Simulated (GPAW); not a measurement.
## Quasiparticle gap of BaO2 (I4/mmm) in GPAW

How does a plane-wave GW calculation on BaO2 (I4/mmm) run from the first input to the gap?

Calculated with GPAW 26.7.0; LDA and many-body steps on it, plane waves.

Most raw output is cut from this account.

## (1) Starting point

The structure is tetragonal, space group I4/mmm (No. 139). Conventional cell: a = 3.802 Å, b = 3.802 Å, c = 6.779 Å, α = 90.00°, β = 90.00°, γ = 90.00°. Nearest to Ba lie 10 O at 2.65 to 2.79 Å. Nearest to O lie 1 O at 1.48 Å and 5 Ba at 2.65 to 2.79 Å. Farther neighbours and most contacts between anions are not listed.

The cell and positions come from the Crystallography Open Database and are kept as given unless a step says otherwise. Spin-orbit coupling is left out unless a step names it.

## (2) Ground state

This step: GPAW 26.7.0; DFT, LDA, plane waves, PAW.

The ground-state density comes first.

The input, run.py:

```python
import json
import numpy as np
from gpaw.mpi import world
from ase import Atoms
from gpaw import GPAW, PW, FermiDirac

atoms = Atoms(['Ba', 'O', 'O'],
    cell=[[-1.9008000000, 1.9008000000, 3.3893000000],
      [1.9008000000, -1.9008000000, 3.3893000000],
      [1.9008000000, 1.9008000000, -3.3893000000]],
    scaled_positions=[[0.0000000000, 0.0000000000, 0.0000000000],
      [0.3907000000, 0.3907000000, 0.0000000000],
      [0.6093000000, 0.6093000000, 0.0000000000]],
    pbc=(True, True, True))
calc = GPAW(mode=PW(600),
    xc='LDA',
    kpts={'size': (8, 8, 8), 'gamma': True},
    occupations=FermiDirac(0.001),
    nbands=-7,
    convergence={'density': 1e-6, 'bands': -3},
    maxiter=100,
    txt='gs.txt')
atoms.calc = calc
res = {'energy': atoms.get_potential_energy()}
kpts = calc.get_ibz_k_points()
res['kpts'] = kpts
res['eigenvalues'] = [calc.get_eigenvalues(kpt=k) for k in range(len(kpts))]
res['n_electrons'] = calc.get_number_of_electrons()
calc.write('gs.gpw')

if world.rank == 0:
    with open('result.json', 'w') as f:
        json.dump(res, f, default=lambda x: x.tolist())
```

On the command line:

```bash
$ mpirun -n 4 gpaw python run.py
```

Run time: 9.1 s. Hardware: 4 MPI ranks of Arm Neoverse V2, shared host; peak memory 0.68 GiB; 36 s of CPU time.

Numbers from this step:

```
total energy               : -19.82 eV
gap                        : 1.972 eV
k of the valence top       : 0.5, 0.5, 0.5
k of the conduction bottom : 0.5, 0.5, 0.5
least direct gap           : 1.972 eV
```

The gap is direct, at (0.500, 0.500, 0.500).

## (3) Empty states on the mesh, 4×4×4 mesh, 324 bands

The sums over transitions need many empty states on a uniform mesh; this step solves for them.

The input, run.py:

```python
import json
import numpy as np
from gpaw.mpi import world
from gpaw import GPAW

calc = GPAW('gs.gpw').fixed_density(kpts={'size': (4, 4, 4), 'gamma': True},
    parallel={'domain': 1, 'band': 1},
    txt='nscf.txt')
calc.diagonalize_full_hamiltonian(nbands=324)
calc.write('full.gpw', mode='all')
res = {}
kpts = calc.get_ibz_k_points()
res['kpts'] = kpts
res['eigenvalues'] = [calc.get_eigenvalues(kpt=k) for k in range(len(kpts))]
res['n_electrons'] = calc.get_number_of_electrons()

if world.rank == 0:
    with open('result.json', 'w') as f:
        json.dump(res, f, default=lambda x: x.tolist())
```

On the command line:

```bash
$ mpirun -n 4 gpaw python run.py
```

Run time: 22 s. Hardware: 4 MPI ranks; peak memory 1.6 GiB; 86 s of CPU time.

Numbers from this step:

- gap: 1.972 eV
- k of the valence top: 0.5, 0.5, 0.5
- k of the conduction bottom: 0.5, 0.5, 0.5
- least direct gap: 1.972 eV
- k points computed: 13
- lowest point of the top converged band, above the valence top: 182.0630 eV

On this mesh the gap is 1.972 eV.

## (4) Screening and self-energy, 4×4×4 mesh, 146 bands, screening to 120 eV

Now the one-shot GW correction: screening in the RPA, then the self-energy of the levels asked for.

This step: G0W0 on LDA, plane waves, PAW.

The input, run.py:

```python
import json
import numpy as np
from gpaw.mpi import world
from gpaw.response.g0w0 import G0W0

gw = G0W0('full.gpw',
    filename='gw',
    kpts=[0, 12],
    bands=(9, 13),
    ecut=120,
    nbands=146,
    integrate_gamma='WS',
    ppa=True)
gw.calculate()
res = {mode: {k: v for k, v in r.items() if k != 'sigma_eskwn'}
       for mode, r in gw.all_results.items()}

if world.rank == 0:
    with open('result.json', 'w') as f:
        json.dump(res, f, default=lambda x: x.tolist())
```

On the command line:

```bash
$ mpirun -n 4 gpaw python run.py
```

Run time: 55 s. Hardware: 4 MPI ranks; peak memory 1.4 GiB; 3.6 min of CPU time.

This step gave:

| Property | Result |
| --- | --- |
| G0W0 gap on the points computed | 3.798 eV |
| least direct G0W0 gap on the computed points | 3.798 eV |
| Z at the valence top | 0.7743 |
| Z at the conduction bottom | 0.8620 |
| starting gap on the mesh | 1.972 eV |
| k of the valence top | 0.5, 0.5, 0.5 |
| k of the conduction bottom | 0.5, 0.5, 0.5 |

The gap on the mesh goes from 1.97 eV to 3.80 eV, a correction of +1.83 eV.

Limits: finite bands, cutoff and mesh; no spin-orbit coupling. v1 is the top filled band, c1 the lowest empty one. Levels before and after the correction, in eV, zero at the valence-band top of each column:

```csv
,conduction bottom,valence top
Kohn-Sham,1.97,0.00
G0W0,3.80,0.00
```

```csv
,level,energy (eV)
Kohn-Sham,(0.5 0.5 0.5) v2-v1,0.000
Kohn-Sham,(0.5 0.5 0.5) c1,1.972
Kohn-Sham,(0.5 0.5 0.5) c2,4.271
G0W0,(0.5 0.5 0.5) v2-v1,0.000
G0W0,(0.5 0.5 0.5) c1,3.798
G0W0,(0.5 0.5 0.5) c2,7.183
```

## (5) Where the time went

Times are wall times on 4 MPI ranks of Arm Neoverse V2, shared host, good to a factor of about two.

```
                     step   time  share  memory (GiB)
             ground state  9.1 s   11 %          0.68
 empty states on the mesh   22 s   25 %           1.6
screening and self-energy   55 s   64 %           1.4
```

## (6) Results

| Quantity | Value |
| --- | --- |
| LDA gap | 1.97 eV, direct |
| G0W0 gap on the mesh | 3.80 eV |
| GW settings | 4×4×4 mesh, 146 bands, screening to 120 eV, Godby-Needs plasmon pole |
| known limits | not at the basis limit; no spin-orbit coupling |

**Reading.** G0W0 moves the gap on the mesh from 1.97 eV to 3.80 eV (+1.83 eV), with Z of 0.77 and 0.86 at the edges. Only 2 of the mesh's irreducible points were corrected, so a valley elsewhere could overtake. The dearest step here is «screening and self-energy». Bands and cutoff are finite, so the gap is not at the basis limit. The miss can reach some tenths of an eV and take either sign; the mesh is an error of its own. These stock PAW sets were not made for GW. In the G0W0 run levels were corrected at 2 k points alone, so a gap called «on the mesh» is the least over those, and an edge elsewhere would be missed. The many-body steps are scalar-relativistic: spin-orbit coupling is not in them.

[Paths, hosts, dates, memory and timing lines, banners, echoed tables and standing remarks are left out of the program output.]

[Logs are printed without paths, hosts, clocks, repeated set-up lines and the standing remarks that a program may print on its own settings, such as how far it seeks lower states.]

[Runs of the session that timed out or met a known fault of the program may be left out.]

[Hosts, paths, dates, database ids (printed as entryN), source tags and the programs' standing remarks are cut or masked in the printed files.]
